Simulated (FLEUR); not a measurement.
# MnPt3: which magnetic order is lowest, part 3 of 3

A self-consistent run ends on one state, which hangs on the start. Several orders of MnPt3 are started in FLEUR and their energies compared.

FLEUR MaX-R8.1; PBE; all-electron FLAPW, Dirac cores, scalar-relativistic bands.

So far, largest spin moment in the muffin-tin sphere (μB): step 2 (run 1 (ferro +)) 3.82; step 3 (run 2 (antiferro q=(0,1/2,1/2) +-)) 3.80; step 4 (run 3 (antiferro q=(0,0,1/2) +-)) 3.80.

### Step 5. Order 4, typed as antiferro q=(1/2,1/2,1/2) +-

An opposed order shows whether neighbours prefer unlike signs.

The cell is doubled to 8 atoms to hold this order. The mesh is halved along the doubled vector, so that both cells sample the same points. The k list default-1 (kpts.xml, not shown) is a Γ-centred 4×8×8 mesh.

Input file inp.xml:

```
<?xml version="1.0" encoding="UTF-8" standalone="no"?>
<fleurInput fleurInputVersion="0.39">
   <comment>
      MnPt3
   </comment>
   <calculationSetup>
      <cutoffs Kmax="3.6" Gmax="10.8" GmaxXC="10.8" numbands="0"/>
      <scfLoop itmax="90" minDistance="0.00002" maxIterBroyd="15" imix="Anderson" alpha="0.05" precondParam="0.0" spinf="2.0" sdNocoIR="T"/>
      <coreElectrons ctail="T" frcor="F" kcrel="0" coretail_lmax="0"/>
      <xcFunctional name="pbe" relativisticCorrections="F"/>
      <magnetism jspins="2"/>
      <soc l_soc="F" theta="0.0" phi="0.0" spav="F"/>
      <expertModes spex="0" secvar="F"/>
      <geometryOptimization l_f="F" forcealpha="1.0" forcemix="BFGS" epsdisp="0.00001" epsforce="0.00001"/>
      <ldaU l_linMix="F" mixParam="0.05" spinf="1.0"/>
   </calculationSetup>
   <cell>
      <bzIntegration valenceElectrons="126.0" mode="hist" fermiSmearingEnergy="0.00183747">
         <kPointListSelection listName="default-1"/>
         <xi:include xmlns:xi="http://www.w3.org/2001/XInclude" href="kpts.xml"> </xi:include>
      </bzIntegration>
      <xi:include xmlns:xi="http://www.w3.org/2001/XInclude" href="sym.xml"> </xi:include>
      <bulkLattice scale="1.0">
         <bravaisMatrix>
            <row-1>   14.7398637718799996     0.0000000000000000     0.0000000000000000</row-1>
            <row-2>    7.3699318859399998     7.3699318859399998     0.0000000000000000</row-2>
            <row-3>    7.3699318859399998     0.0000000000000000     7.3699318859399998</row-3>
         </bravaisMatrix>
      </bulkLattice>
   </cell>
   <atomSpecies>
      <species name="Manganese 3.500" element="Mn" atomicNumber="25">
         <mtSphere radius="2.54" gridPoints="839" logIncrement="0.015"/>
         <atomicCutoffs lmax="10" lnonsphr="8"/>
         <electronConfig flipSpins="F">
            <coreConfig>(1s1/2) (2s1/2) (2p1/2) (2p3/2)</coreConfig>
            <valenceConfig>(3s1/2) (3p1/2) (3p3/2) (4s1/2) (3d3/2) (3d5/2)</valenceConfig>
            <stateOccupation state="(3d3/2)" spinUp="1.25" spinDown="0.75"/>
            <stateOccupation state="(3d5/2)" spinUp="3.0" spinDown="0.0"/>
         </electronConfig>
         <energyParameters s="4" p="4" d="3" f="4"/>
         <lo type="SCLO" l="0" n="3" eDeriv="0"/>
         <lo type="SCLO" l="1" n="3" eDeriv="0"/>
      </species>
      <species name="Manganese -3.500" element="Mn" atomicNumber="25">
         <mtSphere radius="2.54" gridPoints="839" logIncrement="0.015"/>
         <atomicCutoffs lmax="10" lnonsphr="8"/>
         <electronConfig flipSpins="F">
            <coreConfig>(1s1/2) (2s1/2) (2p1/2) (2p3/2)</coreConfig>
            <valenceConfig>(3s1/2) (3p1/2) (3p3/2) (4s1/2) (3d3/2) (3d5/2)</valenceConfig>
            <stateOccupation state="(3d3/2)" spinUp="0.75" spinDown="1.25"/>
            <stateOccupation state="(3d5/2)" spinUp="0.0" spinDown="3.0"/>
         </electronConfig>
         <energyParameters s="4" p="4" d="3" f="4"/>
         <lo type="SCLO" l="0" n="3" eDeriv="0"/>
         <lo type="SCLO" l="1" n="3" eDeriv="0"/>
      </species>
      <species name="Platinum (Pt)" element="Pt" atomicNumber="78">
         <mtSphere radius="2.54" gridPoints="839" logIncrement="0.016"/>
         <atomicCutoffs lmax="10" lnonsphr="8"/>
         <electronConfig flipSpins="F">
            <coreConfig>(1s1/2) (2s1/2) (2p1/2) (2p3/2) (3s1/2) (3p1/2) (3p3/2) (4s1/2) (3d3/2) (3d5/2) (4p1/2) (4p3/2) (5s1/2) (4d3/2) (4d5/2) (4f5/2) (4f7/2)</coreConfig>
            <valenceConfig>(5p1/2) (5p3/2) (6s1/2) (5d3/2) (5d5/2)</valenceConfig>
            <stateOccupation state="(6s1/2)" spinUp="0.500000" spinDown="0.500000"/>
            <stateOccupation state="(5d3/2)" spinUp="1.800000" spinDown="1.800000"/>
            <stateOccupation state="(5d5/2)" spinUp="2.700000" spinDown="2.700000"/>
         </electronConfig>
         <energyParameters s="6" p="6" d="5" f="5"/>
         <lo type="SCLO" l="1" n="5" eDeriv="0"/>
      </species>
   </atomSpecies>
   <atomGroups>
      <atomGroup species="Manganese 3.500">
         <relPos label="                   1">.0000000000 .0000000000 .0000000000</relPos>
         <force calculate="T" relaxXYZ="TTT"/>
      </atomGroup>
      <atomGroup species="Manganese -3.500">
         <relPos label="                   2">1.000/2.000 .0000000000 .0000000000</relPos>
         <force calculate="T" relaxXYZ="TTT"/>
      </atomGroup>
      <atomGroup species="Platinum (Pt)">
         <relPos label="                   3">1.000/2.000 1.000/2.000 1.000/2.000</relPos>
         <relPos label="                   4">.0000000000 1.000/2.000 1.000/2.000</relPos>
         <force calculate="T" relaxXYZ="TTT"/>
      </atomGroup>
      <atomGroup species="Platinum (Pt)">
         <relPos label="                   5">.0000000000 .0000000000 1.000/2.000</relPos>
         <relPos label="                   6">1.000/2.000 .0000000000 1.000/2.000</relPos>
         <relPos label="                   7">.0000000000 1.000/2.000 .0000000000</relPos>
         <relPos label="                   8">1.000/2.000 1.000/2.000 .0000000000</relPos>
         <force calculate="T" relaxXYZ="TTT"/>
      </atomGroup>
   </atomGroups>
   <output dos="F" band="F" slice="F">
      <bandDOS minEnergy="-.5*Htr" maxEnergy="0.5*Htr" sigma="0.015" storeEVData="T"/>
      <plotting iplot="0" polar="F">
         <plot TwoD="T" vec1="  1.0  0.0  0.0" vec2="  0.0  1.0  0.0" vec3="  0.0  0.0  1.0" zero="  0.0  0.0  0.0" file="plot"/>
      </plotting>
      <moessbauerParams electricFieldGradient="F" isomerShift="F" coreHyperfine="F" valenceHyperfine="F"/>
   </output>
</fleurInput>
```

Input file crystal.txt:

```
MnPt3
&input film=F cartesian=F /
7.80000000000  0.00000000000  0.00000000000
3.90000000000  3.90000000000  0.00000000000
3.90000000000  0.00000000000  3.90000000000
1.8897261246
1.0 1.0 1.0

8
25 0.00000000000  0.00000000000  0.00000000000 : 3.500
25 0.50000000000  0.00000000000  0.00000000000 : -3.500
78 0.50000000000  0.50000000000  0.50000000000
78 0.00000000000  0.50000000000  0.50000000000
78 0.00000000000  0.00000000000  0.50000000000
78 0.50000000000  0.00000000000  0.50000000000
78 0.00000000000  0.50000000000  0.00000000000
78 0.50000000000  0.50000000000  0.00000000000

&kpt div1=4 div2=8 div3=8 gamma=T /
```

Command:

```
$ OMP_NUM_THREADS=1 inpgen -f crystal.txt > inpgen.log  # inp.xml is then edited as shown
$ OMP_NUM_THREADS=1 mpirun -n 4 fleur_MPI > fleur.log
```

What it wrote:

```text
[banner, memory and clock lines left out]
Welcome to FLEUR        (www.flapw.de)
      MaX-Release 8.1          (www.max-centre.eu)

 ========== k-point set info ==========
 Selected k-point list: default-1
 k-point list type: mesh
 0 x 0 x 0
 Number of k points: 40

 [... set-up left out ...]
 Iteration:     1   Distance:      31.06605057 me/bohr^3
 Iteration:     2   Distance:      16.29725657 me/bohr^3
 Iteration:     3   Distance:      13.06341901 me/bohr^3
 Iteration:     4   Distance:       8.80547757 me/bohr^3
 Iteration:     5   Distance:       5.12578158 me/bohr^3
[...]
<sumOfEigenvalues value="   -69293.6901676049">
               <coreElectrons value="-69238.2486373631"/>
               <valenceElectrons value="-55.4415302418"/>
            </sumOfEigenvalues>
         [... left out ...]
            <freeEnergy value="-112997.7671554818"/>
            <extrapolationTo0K value="-112997.7656091469"/>
         </totalEnergy>
         <densityConvergence units="me/bohr^3">
            <chargeDensity spin="1" distance="0.0000041622"/>
            <chargeDensity spin="2" distance="0.0000036243"/>
            <overallChargeDensity distance="0.0000044187"/>
            <spinDensity distance="0.0000064339"/>
         </densityConvergence>
      </iteration>
```

Run time: 4.9 min. Hardware: 4 MPI ranks of Intel Xeon Platinum 8259CL at 2.50GHz (Skylake/Cascade Lake), shared host; peak memory 0.51 GiB; 20 min of CPU time.

Numbers from this step:

```yaml
free_energy: -3074825.8870 eV
program_s_band_gap_on_this_mesh_in_a_metal_only_a_level_spacing: 1.04e-8 eV
magnetization: 0 μB
final_state: antiferromagnetic
largest_moment: 3.796 μB
```

It lies 204 meV a seeded atom over the first start, and its largest moment is 3.80 μB against 3.82 μB.

### Step 6. Order 5, typed as no spin polarisation

Without spin polarisation no moment can form, so the difference from the other runs is what forming moments gains.

The k list default-1 (kpts.xml, not shown) is a Γ-centred 8×8×8 mesh.

Input file inp.xml:

```
<?xml version="1.0" encoding="UTF-8" standalone="no"?>
<fleurInput fleurInputVersion="0.39">
   <comment>
      MnPt3
   </comment>
   <calculationSetup>
      <cutoffs Kmax="3.6" Gmax="10.8" GmaxXC="10.8" numbands="0"/>
      <scfLoop itmax="90" minDistance="0.00002" maxIterBroyd="15" imix="Anderson" alpha="0.05" precondParam="0.0" spinf="2.0" sdNocoIR="T"/>
      <coreElectrons ctail="T" frcor="F" kcrel="0" coretail_lmax="0"/>
      <xcFunctional name="pbe" relativisticCorrections="F"/>
      <magnetism jspins="1"/>
      <soc l_soc="F" theta="0.0" phi="0.0" spav="F"/>
      <expertModes spex="0" secvar="F"/>
      <geometryOptimization l_f="F" forcealpha="1.0" forcemix="BFGS" epsdisp="0.00001" epsforce="0.00001"/>
      <ldaU l_linMix="F" mixParam="0.05" spinf="1.0"/>
   </calculationSetup>
   <cell>
      <bzIntegration valenceElectrons="63.0" mode="hist" fermiSmearingEnergy="0.00183747">
         <kPointListSelection listName="default-1"/>
         <xi:include xmlns:xi="http://www.w3.org/2001/XInclude" href="kpts.xml"> </xi:include>
      </bzIntegration>
      <xi:include xmlns:xi="http://www.w3.org/2001/XInclude" href="sym.xml"> </xi:include>
      <bulkLattice scale="1.0">
         <bravaisMatrix>
            <row-1>    7.3699318859399998     0.0000000000000000     0.0000000000000000</row-1>
            <row-2>    0.0000000000000000     7.3699318859399998     0.0000000000000000</row-2>
            <row-3>    0.0000000000000000     0.0000000000000000     7.3699318859399998</row-3>
         </bravaisMatrix>
      </bulkLattice>
   </cell>
   <atomSpecies>
      <species name="Manganese (Mn)" element="Mn" atomicNumber="25">
         <mtSphere radius="2.54" gridPoints="839" logIncrement="0.015"/>
         <atomicCutoffs lmax="10" lnonsphr="8"/>
         <electronConfig flipSpins="F">
            <coreConfig>(1s1/2) (2s1/2) (2p1/2) (2p3/2)</coreConfig>
            <valenceConfig>(3s1/2) (3p1/2) (3p3/2) (4s1/2) (3d3/2) (3d5/2)</valenceConfig>
            <stateOccupation state="(3d3/2)" spinUp="1.000000" spinDown="1.000000"/>
            <stateOccupation state="(3d5/2)" spinUp="1.500000" spinDown="1.500000"/>
         </electronConfig>
         <energyParameters s="4" p="4" d="3" f="4"/>
         <lo type="SCLO" l="0" n="3" eDeriv="0"/>
         <lo type="SCLO" l="1" n="3" eDeriv="0"/>
      </species>
      <species name="Platinum (Pt)" element="Pt" atomicNumber="78">
         <mtSphere radius="2.54" gridPoints="839" logIncrement="0.016"/>
         <atomicCutoffs lmax="10" lnonsphr="8"/>
         <electronConfig flipSpins="F">
            <coreConfig>(1s1/2) (2s1/2) (2p1/2) (2p3/2) (3s1/2) (3p1/2) (3p3/2) (4s1/2) (3d3/2) (3d5/2) (4p1/2) (4p3/2) (5s1/2) (4d3/2) (4d5/2) (4f5/2) (4f7/2)</coreConfig>
            <valenceConfig>(5p1/2) (5p3/2) (6s1/2) (5d3/2) (5d5/2)</valenceConfig>
            <stateOccupation state="(6s1/2)" spinUp="0.500000" spinDown="0.500000"/>
            <stateOccupation state="(5d3/2)" spinUp="1.800000" spinDown="1.800000"/>
            <stateOccupation state="(5d5/2)" spinUp="2.700000" spinDown="2.700000"/>
         </electronConfig>
         <energyParameters s="6" p="6" d="5" f="5"/>
         <lo type="SCLO" l="1" n="5" eDeriv="0"/>
      </species>
   </atomSpecies>
   <atomGroups>
      <atomGroup species="Manganese (Mn)">
         <relPos label="                   1">.0000000000 .0000000000 .0000000000</relPos>
         <force calculate="T" relaxXYZ="TTT"/>
      </atomGroup>
      <atomGroup species="Platinum (Pt)">
         <relPos label="                   2">.0000000000 1.000/2.000 1.000/2.000</relPos>
         <relPos label="                   3">1.000/2.000 .0000000000 1.000/2.000</relPos>
         <relPos label="                   4">1.000/2.000 1.000/2.000 .0000000000</relPos>
         <force calculate="T" relaxXYZ="TTT"/>
      </atomGroup>
   </atomGroups>
   <output dos="F" band="F" slice="F">
      <bandDOS minEnergy="-.5*Htr" maxEnergy="0.5*Htr" sigma="0.015" storeEVData="T"/>
      <plotting iplot="0" polar="F">
         <plot TwoD="T" vec1="  1.0  0.0  0.0" vec2="  0.0  1.0  0.0" vec3="  0.0  0.0  1.0" zero="  0.0  0.0  0.0" file="plot"/>
      </plotting>
      <moessbauerParams electricFieldGradient="F" isomerShift="F" coreHyperfine="F" valenceHyperfine="F"/>
   </output>
</fleurInput>
```

Input file crystal.txt:

```
MnPt3
&input film=F cartesian=F /
3.90000000000  0.00000000000  0.00000000000
0.00000000000  3.90000000000  0.00000000000
0.00000000000  0.00000000000  3.90000000000
1.8897261246
1.0 1.0 1.0

4
25 0.00000000000  0.00000000000  0.00000000000
78 0.00000000000  0.50000000000  0.50000000000
78 0.50000000000  0.00000000000  0.50000000000
78 0.50000000000  0.50000000000  0.00000000000

&kpt div1=8 div2=8 div3=8 gamma=T /
```

What it wrote:

```text
[banner, memory and clock lines left out]
Welcome to FLEUR        (www.flapw.de)
      MaX-Release 8.1          (www.max-centre.eu)

 ========== k-point set info ==========
 Selected k-point list: default-1
 k-point list type: mesh
 0 x 0 x 0
 Number of k points: 36

 [... set-up left out ...]
 Iteration:     1   Distance:      48.32049705 me/bohr^3
 Iteration:     2   Distance:      16.80474110 me/bohr^3
 Iteration:     3   Distance:      15.03927573 me/bohr^3
 Iteration:     4   Distance:       6.86128392 me/bohr^3
 Iteration:     5   Distance:       5.83283365 me/bohr^3
[...]
<FermiEnergy value="0.4485442330" units="Htr"/>
         [... left out ...]
         <totalEnergy value="   -56498.8342189639" units="Htr">
            <sumOfEigenvalues value="   -34649.1115460491">
               <coreElectrons value="-34621.1894980555"/>
               <valenceElectrons value="-27.9220479936"/>
            </sumOfEigenvalues>
         [... left out ...]
            <freeEnergy value="-56498.8368330215"/>
            <extrapolationTo0K value="-56498.8355259927"/>
         </totalEnergy>
         <densityConvergence units="me/bohr^3">
            <chargeDensity spin="1" distance="0.0000110826"/>
         </densityConvergence>
      </iteration>
```

Elapsed: 25 s, on 4 MPI ranks; peak memory 0.25 GiB; 99 s of CPU time.

Numbers from this step:

* free energy: -1537411.6715 eV
* program's band gap on this mesh (in a metal only a level spacing): 0.002133 eV
* final state: non-magnetic (no spin polarisation)

It lies 1476 meV a seeded atom over the first start.

### Step 7. Energies of the orders

Free energies are divided by the number of seeded atoms, so that cells of unlike size compare. Wavevectors q in the names are fractions of the primitive cell's reciprocal vectors.

Orders:

```csv
start,final state,typed order kept,energy over the lowest (meV a seeded atom),largest sphere moment (μB),net moment (μB a primitive cell),mesh matched,CPU time (s)
ferro +,ferromagnetic,yes,0,3.823,4.209,yes,224.9
"antiferro q=(0,1/2,1/2) +-",antiferromagnetic,yes,25.74,3.802,0,yes,1613
"antiferro q=(0,0,1/2) +-",antiferromagnetic,yes,37.62,3.801,0,yes,1054
"antiferro q=(1/2,1/2,1/2) +-",antiferromagnetic,yes,204.5,3.796,0,yes,1172
no spin polarisation,non-magnetic,-,1476,0,0,yes,98.58
```

### Step 8. What came out

| Property | Result |
| --- | --- |
| lowest state found | ferromagnetic (typed ferro +) |
| largest site spin moment | 3.82 μB |
| next finished state | antiferromagnetic, 25.7 meV a seeded atom higher |
| energy gained by spin polarisation | 1476 meV a seeded atom |

What this shows: The lowest state found is ferromagnetic, reached from the start ferro +, with moments up to 3.82 μB. The next finished state costs 26 meV a seeded atom. Forming the largest moments gains far more than ordering them, so they should outlast the ordering temperature. Only 5 starts were tried; other patterns of signs, canted and longer-period orders were not.

[Logs and program files are shortened in this print: banners, set-up blocks, solver, clock and traceback lines can be left out without a mark of their own.]

[Logs are printed without paths, hosts, clocks, repeated set-up lines and the standing remarks that a program may print on its own settings, such as how far it seeks lower states.]

[Hosts, paths, dates, database ids (printed as entryN), source tags and the programs' standing remarks are cut or masked in the printed files.]

[Where a cell is said to come from a database of computed structures, the database is the Materials Project.]
